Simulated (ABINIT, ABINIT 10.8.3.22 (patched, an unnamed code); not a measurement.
# KF (Carobbiite): G0W0 with ABINIT, start to end

Aim: the G0W0 gap of KF (Carobbiite) on LDA, step by step.

Main program and level: ABINIT 10.8.3.22 (patched build); LDA and many-body steps on it, plane waves.

## 1. Set-up

It takes space group Fm-3m (No. 225, cubic). The conventional cell has a = 5.344 Å, b = 5.344 Å, c = 5.344 Å, α = 90.00°, β = 90.00°, γ = 90.00°. K has 6 F at 2.67 Å nearest. Nearest to F lie 6 K at 2.67 Å. Farther neighbours and most contacts between anions are not listed.

The cell and positions come from the Crystallography Open Database and are kept as given unless a step says otherwise.

## 2. Ground state

This step: ABINIT 10.8.3.22 (patched build); DFT, LDA, plane waves, norm-conserving pseudopotentials.

The ground-state density comes first.

File run.abi:

```
acell 3*1.0 Angstrom
rprim 
  0.000000000000 2.671850000000 2.671850000000
  2.671850000000 0.000000000000 2.671850000000
  2.671850000000 2.671850000000 0.000000000000
ntypat 2
znucl 19 9
natom 2
typat 1 2
xred 
  0.000000000000 0.000000000000 0.000000000000
  0.500000000000 0.500000000000 0.500000000000
pp_dirpath "pseudos"
pseudos "K.upf, F.upf"
ecut 36
ngkpt 6 6 6
nshiftk 1
shiftk 0 0 0
kptopt 1
chksymbreak 0
nband 13
occopt 1
tolvrs 1e-10
nstep 60
prtwf 0
optforces 0
optstress 0
indata_prefix "in"
outdata_prefix "out"
tmpdata_prefix "tmp"
```

On the command line:

```console
abinit run.abi > log
```

Numbers of over 12 decimals in the logs are rounded to 6 here.

The program printed:

```text
.Version 10.8.3.22 of ABINIT. v10.8.2 released Aug 2026.

 Symmetries : space group Fm -3 m (#225); Bravais cF (face-center cubic)
================================================================================
 Values of the parameters that define the memory need of the present run
     intxc =       0    ionmov =       0      iscf =       7    lmnmax =       6
     lnmax =       6     mgfft =      40  mpssoang =       3    mqgrid =    3001
     natom =       2  nloc_mem =       1    nspden =       1   nspinor =       1
    nsppol =       1      nsym =      48    n1xccc =    2501    ntypat =       2
    occopt =       1   xclevel =       1
-    mband =          13        mffmem =           1         mkmem =          16
       mpw =        2671          nfft =       64000          nkpt =          16
================================================================================
  Rough estimation (10% accuracy) of disk space for files :
================================================================================

--------------------------------------------------------------------------------
------------- Echo of variables that govern the present computation ------------
--------------------------------------------------------------------------------
 -outvars: echo values of preprocessed input variables --------
            acell      1.8897261259E+00  1.8897261259E+00  1.8897261259E+00 Bohr

      chksymbreak           0
             ecut      3.60000000E+01 Hartree
-          fftalg         112

              ixc       -1012
              kpt      0.00000000E+00  0.00000000E+00  0.00000000E+00
                       1.66666667E-01  0.00000000E+00  0.00000000E+00
                       3.33333333E-01  0.00000000E+00  0.00000000E+00
                       5.00000000E-01  0.00000000E+00  0.00000000E+00
                       1.66666667E-01  1.66666667E-01  0.00000000E+00
                       3.33333333E-01  1.66666667E-01  0.00000000E+00
                       5.00000000E-01  1.66666667E-01  0.00000000E+00
                      -3.33333333E-01  1.66666667E-01  0.00000000E+00
                      -1.66666667E-01  1.66666667E-01  0.00000000E+00
   [... 5 further rows ...]
                      -3.33333333E-01  3.33333333E-01  1.66666667E-01
                      -3.33333333E-01  5.00000000E-01  1.66666667E-01
         kptrlatt        6    0    0      0    6    0      0    0    6
          kptrlen      4.28427351E+01
P           mkmem          16
            natom           2
            nband          13
            ngfft          40      40      40
             nkpt          16
            nstep          60
             nsym          48
           ntypat           2
              occ      2.000000  2.000000  2.000000  2.000000  2.000000  2.000000
                       2.000000  2.000000  0.000000  0.000000  0.000000  0.000000
                       0.000000
        optforces           0
        optstress           0
            prtwf           0
            rprim      0.0000000000E+00  2.6718500000E+00  2.6718500000E+00
[...]
spgroup         225

           tolvrs      1.00000000E-10

             xred      0.0000000000E+00  0.0000000000E+00  0.0000000000E+00
[...]
znucl       19.00000    9.00000

================================================================================

 chkinp: Checking input parameters for consistency.

================================================================================
== DATASET  1 ==================================================================
-   mpi_nproc: 1, omp_nthreads: -1 (-1 if OMP is not activated)

--- !DatasetInfo
iteration_state: {dtset: 1, }
dimensions: {natom: 2, nkpt: 16, mband: 13, nsppol: 1, nspinor: 1, nspden: 1, mpw: 2671, }
cutoff_energies: {ecut:  36.0, pawecutdg:  -1.0, }
electrons: {nelect:   1.60000000E+01, charge:   0.00000000E+00, occopt:   1.00000000E+00, tsmear:   1.00000000E-02, }

 Real(R)+Recip(G) space primitive vectors, cartesian coordinates (Bohr,Bohr^-1):
 R(1)=  0.0000000  5.0490647  5.0490647  G(1)= -0.0990282  0.0990282  0.0990282
 R(2)=  5.0490647  0.0000000  5.0490647  G(2)=  0.0990282 -0.0990282  0.0990282
 R(3)=  5.0490647  5.0490647  0.0000000  G(3)=  0.0990282  0.0990282 -0.0990282
 Unit cell volume ucvol=  2.5743217E+02 bohr^3
 Angles (23,13,12)=  6.00000000E+01  6.00000000E+01  6.00000000E+01 degrees

 getcut: wavevector=  0.0000  0.0000  0.0000  ngfft=  40  40  40
         ecut(hartree)=     36.000   => boxcut(ratio)=   2.07404

--- Pseudopotential description ------------------------------------------------
- K Generated using ONCVPSP code by D. R. Hamann
- 19.00000   9.00000  180309                  znucl, zion, pspdat
12 -1012 2 -1 2170                            pspcod,pspxc,lmax,lloc,mmax
     nproj     2     2     2
  pspatm : epsatm=    8.21740868
         --- l  ekb(1:nproj) -->
[...]
pspatm: atomic psp has been read  and splines computed

- F Generated using ONCVPSP code by D. R. Hamann
-  9.00000   7.00000  201202                  znucl, zion, pspdat
12 -1012 2 -1 824                             pspcod,pspxc,lmax,lloc,mmax
     nproj     2     2     1
  pspatm : epsatm=    4.94580260
         --- l  ekb(1:nproj) -->
[...]
1   -4.029087   -1.312559
             2   -2.364936
 pspatm: atomic psp has been read  and splines computed

   2.10611380E+02                                ecore*ucvol(ha*bohr**3)
--------------------------------------------------------------------------------

_setup2: Arith. and geom. avg. npw (full set) are    2654.523    2654.506

================================================================================

--- !BeginCycle
iteration_state: {dtset: 1, }
solver: {iscf: 7, nstep: 60, nline: 4, wfoptalg: 0, }
tolerances: {tolvrs: 1.00E-10, }

     iter   Etot(hartree)      deltaE(h)  residm     vres2
 ETOT  1  -54.518220455049    -5.452E+01 9.512E-02 4.004E+02
 ETOT  2  -54.494778304748     2.344E-02 7.408E-03 3.922E+02
 ETOT  3  -54.608614231348    -1.138E-01 4.070E-03 2.646E+01
 ETOT  4  -54.614311568290    -5.697E-03 1.980E-03 9.025E-02
 ETOT  5  -54.614335758939    -2.419E-05 1.034E-03 2.304E-03
 ETOT  6  -54.614336235273    -4.763E-07 3.258E-04 3.081E-04
 ETOT  7  -54.614336296003    -6.073E-08 3.096E-04 8.713E-07
 ETOT  8  -54.614336296043    -3.911E-11 2.011E-04 2.357E-07
 ETOT  9  -54.614336296081    -3.836E-11 2.309E-04 5.526E-11

 At SCF step    9       vres2   =  5.53E-11 < tolvrs=  1.00E-10 =>converged.

--- !ResultsGS
iteration_state: {dtset: 1, }
comment   : Summary of ground state results
lattice_vectors:
- [  0.0000000,   5.0490647,   5.0490647, ]
- [  5.0490647,   0.0000000,   5.0490647, ]
- [  5.0490647,   5.0490647,   0.0000000, ]
lattice_lengths: [   7.14046,    7.14046,    7.14046, ]
lattice_angles: [ 60.000,  60.000,  60.000, ] # degrees, (23, 13, 12)
lattice_volume:   2.5743217E+02
convergence: {deltae: -3.836E-11, res2:  5.526E-11, residm:  2.309E-04, diffor:  0.000E+00, }
etotal    :  -5.46143363E+01
entropy   :   0.00000000E+00
fermie    :  -1.12255201E-02
cartesian_stress_tensor: null
pressure_GPa: null
xred      :
- [  0.0000E+00,   0.0000E+00,   0.0000E+00,  K]
- [  5.0000E-01,   5.0000E-01,   5.0000E-01,  F]
cartesian_forces: null
force_length_stats: {min: null, max: null, mean: null, }

 Integrated electronic density in atomic spheres:
 ------------------------------------------------
 Atom  Sphere_radius  Integrated_density
    1        2.00000          6.92915763
    2        2.00000          6.98565705
================================================================================

 ----iterations are completed or convergence reached----

 Mean square residual over all n,k,spin=   27.907E-07; max=  23.089E-05
 reduced coordinates (array xred) for    2 atoms
       0.000000000000      0.000000000000      0.000000000000
       0.500000000000      0.500000000000      0.500000000000
 rms dE/dt=  0.0000E+00; max dE/dt=  0.0000E+00; dE/dt below (all hartree)
    1       0.000000000000      0.000000000000      0.000000000000
    2       0.000000000000      0.000000000000      0.000000000000

 cartesian coordinates (angstrom) at end:
    1      0.000000     0.000000     0.000000
    2      2.671850     2.671850     2.671850
 length scales=  1.889726125908  1.889726125908  1.889726125908 bohr
              =  1.000000000000  1.000000000000  1.000000000000 angstroms
 prteigrs : about to open file out_EIG
 Fermi (or HOMO) energy (hartree) =  -0.01123   Average Vxc (hartree)=  -0.33877
 Eigenvalues (hartree) for nkpt=  16  k points:
 kpt#   1, nband= 13, wtk=  0.00463, kpt=  0.0000  0.0000  0.0000 (reduced coord)
  -0.95408   -0.67957   -0.34519   -0.34519   -0.34519   -0.01123   -0.01123   -0.01123
   0.20271    0.37627    0.37627    0.37627    0.43854
 prteigrs : prtvol=0 or 1, do not print more k-points.

--- !EnergyTerms
iteration_state     : {dtset: 1, }
comment             : Components of total free energy in Hartree
kinetic             :  2.64061494464255E+01
hartree             :  1.40150605862757E+01
xc                  : -1.16604267874220E+01
Ewald energy        : -3.63106064938669E+01
psp_core            :  8.18123784226526E-01
local_psp           : -4.94807455888841E+01
non_local_psp       :  1.59810875716424E+00
total_energy        : -5.46143362960809E+01
total_energy_eV     : -1.48613179952056E+03
band_energy         : -5.51243988360575E+00

== END DATASET(S) ==============================================================
================================================================================

 -outvars: echo values of variables after computation  --------
           etotal     -5.4614336296E+01
            nband          13
             nkpt          16
          spgroup         225
 [... the other variables as echoed above ...]

 Calculation completed.
```

Elapsed: 10 s, on 1 MPI rank of Intel Xeon 6975P-C (Granite Rapids), shared host; peak memory 0.08 GiB.

This step gave:

* total energy: -1486.1318 eV
* gap: 5.822 eV
* k of the valence top: 0, 0, 0
* k of the conduction bottom: 0, 0, 0
* least direct gap: 5.822 eV

The gap is direct, at Γ.

[end of part 1 of 3]

[Paths, hosts, dates, memory and timing lines, banners, echoed tables and standing remarks are left out of the program output.]

[Logs are printed without paths, hosts, clocks, repeated set-up lines and the standing remarks that a program may print on its own settings, such as how far it seeks lower states.]

[Runs of the session that timed out or met a known fault of the program may be left out.]

[Hosts, paths, dates, database ids (printed as entryN), source tags and the programs' standing remarks are cut or masked in the printed files.]

[G0W0 gaps are taken among the corrected bands and points alone; a level outside them can change the order at an edge.]

[Where the unnamed code stands beside ABINIT at settings called matched, ABINIT's density can come from a denser mesh and the files from another edition; pairs whose starting gaps differed by over 0.03 eV were left out, so agreement reads better than it is.]
